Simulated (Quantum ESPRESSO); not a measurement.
# LiCl (Fm-3m): functionals and potentials for phonons, part 3 of 4

Wanted: the same phonon run on LiCl (Fm-3m) at several levels.

Quantum ESPRESSO 7.5; DFT LDA, scalar-relativistic, plane waves, PseudoDojo norm-conserving pseudopotentials.

So far, mean static dielectric tensor (ions relaxed, fixed cell): step 6 (zone-centre analysis) 10.5.

The database entry behind the starting cell differs from later determinations by our own check (0.1 to 0.3 % short, probably kX units), so it need not match the best structure at ambient conditions.

### 9. Ground state, PBE, PseudoDojo NC

Level of this step: DFT PBE, scalar-relativistic, plane waves, PseudoDojo norm-conserving pseudopotentials (Quantum ESPRESSO).

scf.in

```
&CONTROL
  calculation = 'scf'
  prefix      = 'x'
  outdir      = './tmp'
  pseudo_dir  = './pseudo'
  tprnfor     = .true.
  tstress     = .true.
/
&SYSTEM
  ibrav       = 0
  nat         = 2
  ntyp        = 2
  ecutwfc     = 74.0
  occupations = 'fixed'
  nbnd        = 7
/
&ELECTRONS
  conv_thr         = 1.0d-12
  mixing_beta      = 0.7
  electron_maxstep = 100
/
ATOMIC_SPECIES
 Li      6.9400  Li.upf
 Cl     35.4500  Cl.upf
CELL_PARAMETERS angstrom
     0.000000000    2.575025603    2.575025603
     2.575025603    0.000000000    2.575025603
     2.575025603    2.575025603    0.000000000
ATOMIC_POSITIONS crystal
 Li     0.000000000   0.000000000   0.000000000
 Cl     0.500000000   0.500000000   0.500000000
K_POINTS automatic
 6 6 6 0 0 0
```

Command:

```bash
$ OMP_NUM_THREADS=1 mpirun -n 4 pw.x -nk 4 -in scf.in > scf.out
```

The log of the run:

```text
[banners, grids, parts of the stress and lines that vanish by symmetry left out]
[banner, memory and clock lines left out]
Program PWSCF v.7.5

[...]
kinetic-energy cutoff     =      74.0000  Ry
     charge density cutoff     =     296.0000  Ry
     scf convergence threshold =      1.0E-12
[...]
Exchange-correlation= PBE
                           (   1   4   3   4   0   0   0)
[...]
48 Sym. Ops., with inversion, found
[...]
number of k points=    16
[...]
End of self-consistent calculation
[...]
highest occupied, lowest unoccupied level (ev):     1.5651    7.8258
!    total energy              =     -47.47407407 Ry
[...]
convergence has been achieved in   8 iterations
[...]
atom    1 type  1   force =    -0.00000000   -0.00000000    0.00000000
     atom    2 type  2   force =    -0.00000000   -0.00000000    0.00000000
     Total force =     0.000000     Total SCF correction =     0.000000
[...]
total   stress  (Ry/bohr**3)                   (kbar)     P=       -0.04
[...]
XML data file, charge density, pseudopotentials, collected wavefunctions
```

Elapsed: 5.7 s, on 4 MPI ranks of Intel Xeon at 2.50GHz (Skylake/Cascade Lake), shared host.

Numbers from this step:

```yaml
pressure: -0.004 GPa
```

### 10. Zone-centre response, PBE, PseudoDojo NC

It starts from a fresh copy of the ground state of step 9.

ph.in

```
phonons
&INPUTPH
  prefix = 'x'
  outdir = './tmp'
  fildyn = 'g.dyn'
  tr2_ph = 1.0d-18
  epsil  = .true.
/
0.000000000000 0.000000000000 0.000000000000
```

Command:

```bash
$ OMP_NUM_THREADS=1 mpirun -n 4 ph.x -nk 4 -in ph.in > ph.out
```

The log of the run:

```text
[banners, grids, parts of the stress and lines that vanish by symmetry left out]
[banner, memory and clock lines left out]
Program PHONON v.7.5

[...]
Exchange-correlation= PBE
                           (   1   4   3   4   0   0   0)
[...]
kinetic-energy cut-off    =      74.0000  Ry
     charge density cut-off    =     296.0000  Ry
     convergence threshold     =      1.0E-18
[...]
Exchange-correlation= PBE
                           (   1   4   3   4   0   0   0)
[...]
q = (   0.0000000   0.0000000   0.0000000 )
     49 Sym.Ops. (with q -> -q+G )
     G cutoff =  355.0772  (  19795 G-vectors)     FFT grid: ( 40, 40, 40)
     number of k points=    16
[...]
Mode symmetry, O_h (m-3m)  point group:
[...]
Dielectric constant
[...]
End of electric fields calculation
          Dielectric constant in cartesian axis
          (       2.956012985       0.000000000       0.000000000 )
[...]
Ey  (        0.00000        1.18884        0.00000 )
      Ez  (       -0.00000        0.00000        1.18884 )
           atom    2  Cl    Mean Z*:       -1.19291
      Ex  (       -1.19291        0.00000        0.00000 )
      Ey  (        0.00000       -1.19291        0.00000 )
      Ez  (        0.00000        0.00000       -1.19291 )
          Effective charges Sum: Mean:       -0.00407
[...]
Effective charges (d Force / dE) in cartesian axis with asr applied:
           atom    1  Li    Mean Z*:        1.19087
[...]
atom    2  Cl    Mean Z*:       -1.19087
[...]
q = (    0.000000000   0.000000000   0.000000000 )
[...]
freq (    1) =       0.111823 [THz] =       3.730011 [cm-1]
     freq (    2) =       0.111823 [THz] =       3.730011 [cm-1]
     freq (    3) =       0.111823 [THz] =       3.730011 [cm-1]
     freq (    4) =       5.026445 [THz] =     167.664150 [cm-1]
     freq (    5) =       5.026445 [THz] =     167.664150 [cm-1]
     freq (    6) =       5.026445 [THz] =     167.664150 [cm-1]
[...]
Mode symmetry, O_h (m-3m)  point group:
     freq (   1-   3) =          3.7  [cm-1]   --> T_1u G_15  G_4- I
     freq (   4-   6) =        167.7  [cm-1]   --> T_1u G_15  G_4- I
```

Elapsed: 66 s, on 4 MPI ranks; 4.3 min of CPU time.

Read from the output:

```
miss of the charge sum rule                                       : 0.004070 e
largest acoustic frequency at the zone centre before the sum rule : 3.73 cm⁻¹
highest optical zone-centre mode (no LO-TO term)                  : 167.7 cm⁻¹
lowest optical zone-centre mode                                   : 167.7 cm⁻¹
mean high-frequency dielectric constant                           : 2.956
largest Born charge in size (third of the trace)                  : 1.193 e
```

Born charge (rows field, columns displacement), before the sum rule (e), principal values of the symmetric part by kind of site:

| atom | atoms with these values | low | middle | high | mean |
| --- | --- | --- | --- | --- | --- |
| Li1 | 1 | 1.19 | 1.19 | 1.19 | 1.19 |
| Cl2 | 1 | -1.19 | -1.19 | -1.19 | -1.19 |

In full for Li1:

```
1.19 0.00 0.00
0.00 1.19 0.00
0.00 0.00 1.19
```

The acoustic modes at Γ come out as far as 3.7 cm⁻¹ from zero, where they should vanish, a small numerical error; the Born charges miss their sum rule by 0.0041 e, which is good.

### 11. Zone-centre analysis, PBE, PseudoDojo NC

dynmat.in

```
&INPUT
  fildyn = 'g.dyn'
  asr    = 'simple'
  fileig = 'dynmat.eig'
  lperm  = .true.
/
```

Command:

```bash
$ dynmat.x -in dynmat.in > dynmat.out
```

The log of the run:

```text
[banners, grids, parts of the stress and lines that vanish by symmetry left out]
[banner, memory and clock lines left out]
Program DYNMAT v.7.5

     Reading Dynamical Matrix from file g.dyn
     ...Force constants read
     ...epsilon and Z* read
     A direction for q was not specified:TO-LO splitting will be absent

     Polarizability (A^3 units)
     multiply by 0.605325 for Clausius-Mossotti correction
         5.315407    0.000000    0.000000
         0.000000    5.315407    0.000000
[...]
IR activities are in (D/A)^2/amu units

# mode   [cm-1]    [THz]      IR
    1     -0.00   -0.0000    0.0000
    2      0.00    0.0000    0.0000
    3      0.00    0.0000    0.0000
    4    167.48    5.0210    5.6375
    5    167.48    5.0210    5.6375
    6    167.48    5.0210    5.6375

Electronic dielectric permittivity tensor (relative, adimensional)
[...]
... with zone-center polar mode contributions
[...]
-0.000000   15.508266   -0.000000
        -0.000000   -0.000000   15.508266
```

Run time: 0.74 s. Hardware: 1 thread.

Read from the output:

```
highest optical zone-centre mode (no LO-TO term) : 167.5 cm⁻¹
lowest optical zone-centre mode                  : 167.5 cm⁻¹
mean static dielectric constant                  : 15.51
```

Unit eigenvectors of the mass-weighted matrix after the sum rule; no LO-TO term. The modes at Γ (shares of kinetic energy by element, %):

| mode | frequency (cm⁻¹) | symmetry | Li % | Cl % |
| --- | --- | --- | --- | --- |
| 1 | 0.0 | acoustic | 16 | 84 |
| 2 | 0.0 | acoustic | 16 | 84 |
| 3 | 0.0 | acoustic | 16 | 84 |
| 4 | 167.5 | T1u | 84 | 16 |
| 5 | 167.5 | T1u | 84 | 16 |
| 6 | 167.5 | T1u | 84 | 16 |

With PBE and PseudoDojo NC the highest optical mode lies at 167 cm⁻¹, -26.7 % from the first level, in a cell 11.6 % larger.

### 12. Check by a frozen phonon, PBE, PseudoDojo NC

The atoms are moved along one mode, by 0.015 Å at most in any Cartesian component, and the restoring forces give its frequency without the response code: a check of the response kernel of this functional.

frozen.in

```
&CONTROL
  calculation = 'scf'
  prefix      = 'x'
  outdir      = './tmp'
  pseudo_dir  = './pseudo'
  tprnfor     = .true.
/
&SYSTEM
  ibrav       = 0
  nat         = 2
  ntyp        = 2
  ecutwfc     = 74.0
  occupations = 'fixed'
  nbnd        = 7
/
&ELECTRONS
  conv_thr         = 1.0d-11
  mixing_beta      = 0.7
  electron_maxstep = 100
/
ATOMIC_SPECIES
 Li      6.9400  Li.upf
 Cl     35.4500  Cl.upf
CELL_PARAMETERS angstrom
     0.000000000    2.575025603    2.575025603
     2.575025603    0.000000000    2.575025603
     2.575025603    2.575025603    0.000000000
ATOMIC_POSITIONS crystal
 Li     0.002912592   0.002912592  -0.002912592
 Cl     0.499429844   0.499429844   0.500570156
K_POINTS automatic
 6 6 6 0 0 0
```

Command:

```bash
$ OMP_NUM_THREADS=1 mpirun -n 4 pw.x -nk 4 -in frozen.in > frozen.out
```

The log of the run:

```text
[banners, grids, parts of the stress and lines that vanish by symmetry left out]
[banner, memory and clock lines left out]
Program PWSCF v.7.5

     Message from routine setup:
     using ibrav=0 with symmetry is DISCOURAGED, use correct ibrav instead

     G-vector sticks info

     bravais-lattice index     =            0
     lattice parameter (alat)  =       6.8817  a.u.
     unit-cell volume          =     230.4471 (a.u.)^3
     number of atoms/cell      =            2
     number of atomic types    =            2
     number of electrons       =        10.00
     number of Kohn-Sham states=            7
     kinetic-energy cutoff     =      74.0000  Ry
     charge density cutoff     =     296.0000  Ry
     scf convergence threshold =      1.0E-11
     mixing beta               =       0.7000
     number of iterations used =            8  plain     mixing
     Exchange-correlation= PBE
                           (   1   4   3   4   0   0   0)

     celldm(1)=   6.881695  celldm(2)=   0.000000  celldm(3)=   0.000000
     celldm(4)=   0.000000  celldm(5)=   0.000000  celldm(6)=   0.000000

     crystal axes: (cart. coord. in units of alat)
               a(1) = (   0.000000   0.707107   0.707107 )
               a(2) = (   0.707107   0.000000   0.707107 )
               a(3) = (   0.707107   0.707107   0.000000 )

     reciprocal axes: (cart. coord. in units 2 pi/alat)
               b(1) = ( -0.707107  0.707107  0.707107 )
               b(2) = (  0.707107 -0.707107  0.707107 )
               b(3) = (  0.707107  0.707107 -0.707107 )

     PseudoPot. # 1 for Li read from file:
     ./pseudo/Li.upf
     Pseudo is Norm-conserving, Zval =  3.0
     Using radial grid of 1944 points,  4 beta functions with:
                l(1) =   0
                l(2) =   0
                l(3) =   1
                l(4) =   1

     PseudoPot. # 2 for Cl read from file:
     ./pseudo/Cl.upf
     Pseudo is Norm-conserving + core correction, Zval =  7.0
     Using radial grid of 1028 points,  6 beta functions with:
                l(1) =   0
                l(2) =   0
                l(3) =   1
                l(4) =   1
                l(5) =   2
                l(6) =   2

     atomic species   valence    mass     pseudopotential
     Li                3.00     6.94000     Li( 1.00)
     Cl                7.00    35.45000     Cl( 1.00)

      8 Sym. Ops. (no inversion) found

   Cartesian axes

     site n.     atom                  positions (alat units)
         1        Li     tau(   1) = (  -0.0000000  -0.0000000   0.0041190  )
         2        Cl     tau(   2) = (   0.7071068   0.7071068   0.7063005  )

     number of k points=    30
                       cart. coord. in units 2pi/alat
        k(    1) = (   0.0000000   0.0000000   0.0000000), wk =   0.0092593
        k(    2) = (   0.1178511   0.1178511  -0.1178511), wk =   0.0740741
        k(    3) = (   0.2357023   0.2357023  -0.2357023), wk =   0.0740741
        [... further k-points left out ...]

     Dense  grid:    19795 G-vectors     FFT dimensions: (  40,  40,  40)

     Initial potential from superposition of free atoms

     starting charge       9.9954, renormalised to      10.0000
     Starting wfcs are    6 randomized atomic wfcs +    1 random wfcs

     per-process dynamical memory:    18.7 Mb

     Self-consistent Calculation

     iteration #  1     ecut=    74.00 Ry     beta= 0.70
     Davidson diagonalization with overlap
     ethr =  1.00E-02,  avg # of iterations =  5.0

     Threshold (ethr) on eigenvalues was too large:
     Diagonalizing with lowered threshold

     Davidson diagonalization with overlap
     ethr =  2.22E-04,  avg # of iterations =  2.9

     total energy              =     -47.46831902 Ry
     estimated scf accuracy    <       0.02143403 Ry

     iteration #  2     ecut=    74.00 Ry     beta= 0.70
     Davidson diagonalization with overlap
     ethr =  2.14E-04,  avg # of iterations =  2.5

     total energy              =     -47.47340875 Ry
     estimated scf accuracy    <       0.00287211 Ry

     iteration #  3     ecut=    74.00 Ry     beta= 0.70
     Davidson diagonalization with overlap
     ethr =  2.87E-05,  avg # of iterations =  4.1

     total energy              =     -47.47404851 Ry
     estimated scf accuracy    <       0.00010245 Ry

     iteration #  4     ecut=    74.00 Ry     beta= 0.70
     Davidson diagonalization with overlap
     ethr =  1.02E-06,  avg # of iterations =  5.0

     total energy              =     -47.47406533 Ry
     estimated scf accuracy    <       0.00000520 Ry

     iteration #  5     ecut=    74.00 Ry     beta= 0.70
     Davidson diagonalization with overlap
     ethr =  5.20E-08,  avg # of iterations =  2.0

     total energy              =     -47.47406692 Ry
     estimated scf accuracy    <       0.00000024 Ry

     iteration #  6     ecut=    74.00 Ry     beta= 0.70
     Davidson diagonalization with overlap
     ethr =  2.43E-09,  avg # of iterations =  2.0

     total energy              =     -47.47406696 Ry
     estimated scf accuracy    <          4.5E-09 Ry

     iteration #  7     ecut=    74.00 Ry     beta= 0.70
     Davidson diagonalization with overlap
     ethr =  4.45E-11,  avg # of iterations =  3.5

     total energy              =     -47.47406696 Ry
     estimated scf accuracy    <          2.0E-09 Ry

     iteration #  8     ecut=    74.00 Ry     beta= 0.70
     Davidson diagonalization with overlap
     ethr =  1.97E-11,  avg # of iterations =  2.0

     End of self-consistent calculation

          k = 0.0000 0.0000 0.0000 (  2445 PWs)   bands (ev):

   -41.9283 -11.7901   1.5647   1.5651   1.5651   7.8256  13.3530

          k = 0.1179 0.1179-0.1179 (  2505 PWs)   bands (ev):

   -41.9277 -11.6634   0.7199   1.4972   1.4974   8.5169  12.3803

     [... levels at further k-points left out ...]

     highest occupied, lowest unoccupied level (ev):     1.5651    7.8256

!    total energy              =     -47.47406697 Ry
     estimated scf accuracy    <          1.6E-12 Ry

     The total energy is the sum of the following terms:
     one-electron contribution =     -10.69606821 Ry
     hartree contribution      =       7.67134910 Ry
     xc contribution           =     -12.42298676 Ry
     ewald contribution        =     -32.02636110 Ry

     convergence has been achieved in   8 iterations

     Forces acting on atoms (cartesian axes, Ry/au):

     atom    1 type  1   force =     0.00000000   -0.00000000   -0.00041948
     atom    2 type  2   force =    -0.00000000    0.00000000    0.00041948

     Total force =     0.000593     Total SCF correction =     0.000001

     XML data file, charge density, pseudopotentials, collected wavefunctions
```

Run time: 7.5 s. Hardware: 4 MPI ranks.

Numbers from this step:

```yaml
gap_on_the_k_mesh: 6.260 eV
frequency_from_the_forces: 167.9 cm⁻¹
frequency_from_linear_response: 167.5 cm⁻¹
```

The forces give 167.9 cm⁻¹ against 167.5 cm⁻¹ from linear response after the sum rule.

### 13. Modes along a direction of q (0 0 1)

dynmat.in

```
&INPUT
  fildyn = 'g.dyn'
  asr    = 'simple'
  fileig = 'dynmat.eig'
  q(1)   = 0.0
  q(2)   = 0.0
  q(3)   = 1.0
/
```

Command:

```bash
$ dynmat.x -in dynmat.in > dynmat.out
```

The log of the run:

```text
[banner, memory and clock lines left out]
Program DYNMAT v.7.5

     Reading Dynamical Matrix from file g.dyn
     ...Force constants read
     ...epsilon and Z* read

     Polarizability (A^3 units)
     multiply by 0.605325 for Clausius-Mossotti correction
         5.315407    0.000000    0.000000
         0.000000    5.315407    0.000000
         0.000000    0.000000    5.315407

     IR activities are in (D/A)^2/amu units

# mode   [cm-1]    [THz]      IR
    1     -0.00   -0.0000    0.0000
    2      0.00    0.0000    0.0000
    3      0.00    0.0000    0.0000
    4    167.48    5.0210    5.6375
    5    167.48    5.0210    5.6375
    6    383.62   11.5006    5.6375
```

It took 0.69 s on 1 thread.

This step gave:

```yaml
highest_mode_moved_by_the_lo_to_term: 383.6 cm⁻¹
```

Zone-centre frequencies as printed; negative means imaginary. Modes:

| mode | frequency (cm⁻¹) |
| --- | --- |
| 1 | 0 |
| 2 | 0 |
| 3 | 0 |
| 4 | 167.5 |
| 5 | 167.5 |
| 6 | 383.6 |

The field moves one mode, from 168 to 384 cm⁻¹; the others stay.

### 14. Relaxation, PBEsol, PseudoDojo NC

The potential files change with the level, under the same file names as before.

This step: DFT PBEsol, scalar-relativistic, plane waves, PseudoDojo norm-conserving pseudopotentials (Quantum ESPRESSO 7.5).

relax.in

```
&CONTROL
  calculation   = 'vc-relax'
  prefix        = 'x'
  outdir        = './tmp'
  pseudo_dir    = './pseudo'
  tprnfor       = .true.
  tstress       = .true.
  forc_conv_thr = 2.0d-05
  etot_conv_thr = 1.0d-07
  nstep         = 40
/
&SYSTEM
  ibrav       = 0
  nat         = 2
  ntyp        = 2
  ecutwfc     = 89
  occupations = 'fixed'
  nbnd        = 7
/
&ELECTRONS
  conv_thr         = 1.0d-11
  mixing_beta      = 0.7
  electron_maxstep = 100
/
&IONS
/
&CELL
  press_conv_thr = 0.2
/
ATOMIC_SPECIES
 Li      6.9400  Li.upf
 Cl     35.4500  Cl.upf
CELL_PARAMETERS angstrom
     0.000000000    2.482321877    2.482321877
     2.482321877    0.000000000    2.482321877
     2.482321877    2.482321877    0.000000000
ATOMIC_POSITIONS crystal
 Li     0.000000000   0.000000000   0.000000000
 Cl     0.500000000   0.500000000   0.500000000
K_POINTS automatic
 8 8 8 0 0 0
```

Command:

```bash
$ OMP_NUM_THREADS=1 mpirun -n 4 pw.x -nk 4 -in relax.in > relax.out
```

The log of the run:

```text
[banners, grids, parts of the stress and lines that vanish by symmetry left out]
[banner, memory and clock lines left out]
Program PWSCF v.7.5

[...]
kinetic-energy cutoff     =      89.0000  Ry
     charge density cutoff     =     356.0000  Ry
     scf convergence threshold =      1.0E-11
[...]
energy convergence thresh.=      1.0E-07
     force convergence thresh. =      2.0E-05
     press convergence thresh. =      2.0E-01
     Exchange-correlation= PBESOL
                           (   1   4  10   8   0   0   0)
[...]
48 Sym. Ops., with inversion, found
[...]
number of k points=    29
[...]
End of self-consistent calculation
[...]
highest occupied, lowest unoccupied level (ev):     2.5106    9.1440
!    total energy              =     -47.29512756 Ry
[...]
convergence has been achieved in   8 iterations
[...]
scf convergence threshold =      1.0E-13
[...]
press convergence thresh. =      2.0E-01
     Exchange-correlation= PBESOL
                           (   1   4  10   8   0   0   0)
[...]
48 Sym. Ops., with inversion, found
[...]
number of k points=    29
[...]
c_bands:  1 eigenvalues not converged
     c_bands:  1 eigenvalues not converged
     c_bands:  1 eigenvalues not converged
[...]
End of self-consistent calculation
[...]
highest occupied, lowest unoccupied level (ev):     1.9611    8.3164
!    total energy              =     -47.29607753 Ry
[...]
convergence has been achieved in  10 iterations
[...]
atom    1 type  1   force =     0.00000000   -0.00000000    0.00000000
     atom    2 type  2   force =    -0.00000000    0.00000000   -0.00000000
     Total force =     0.000000     Total SCF correction =     0.000000
[...]
total   stress  (Ry/bohr**3)                   (kbar)     P=        0.00
[...]
XML data file, charge density, pseudopotentials, collected wavefunctions
```

It took 47 s on 4 MPI ranks.

The steps of the relaxation:

| step | energy less that of the first step (eV) | largest force (eV/Å) | pressure (GPa) | volume (Å³) |
| --- | --- | --- | --- | --- |
| 1 | 0.0000 | 0.0000 | 2.35 | 30.59 |
| 2 | -0.0048 | 0.0000 | 1.82 | 30.96 |
| 3 | -0.0087 | 0.0000 | 1.28 | 31.37 |
| 4 | -0.0121 | 0.0000 | 0.52 | 31.99 |
| 5 | -0.0129 | 0.0000 | 0.03 | 32.42 |
| 6 | -0.0129 | 0.0000 | 0.00 | 32.44 |
| 7 | -0.0129 | 0.0000 | 0.00 | 32.44 |
| 8 | -0.0129 | 0.0000 | 0.00 | 32.44 |

| conventional cell, symmetrised | before | after | change |
| --- | --- | --- | --- |
| a (Å) | 4.965 | 5.063 | +2.0 % |
| b (Å) | 4.965 | 5.063 | +2.0 % |
| c (Å) | 4.965 | 5.063 | +2.0 % |
| volume (Å³/atom) | 15.30 | 16.22 | +6.1 % |

The relaxed structure:

```xyz
2
Lattice="0.0000 2.5315 2.5315 2.5315 0.0000 2.5315 2.5315 2.5315 0.0000" Properties=species:S:1:pos:R:3 pbc="T T T"
Li    0.0000    0.0000    0.0000
Cl    2.5315    2.5315    2.5315
```

This step gave:

- volume per atom: 16.22 Å³
- pressure: 0 GPa
- gap on the k-mesh: 6.355 eV

The volume changes by +6.1 % from the cell with which this run began.

(Continued in part 4 of 4.)

[Host names and launcher messages were left out of these logs when they were recorded.]

[Logs are printed without paths, hosts, clocks, repeated set-up lines and the standing remarks that a program may print on its own settings, such as how far it seeks lower states.]

[Hosts, paths, dates, database ids (printed as entryN), source tags and the programs' standing remarks are cut or masked in the printed files.]
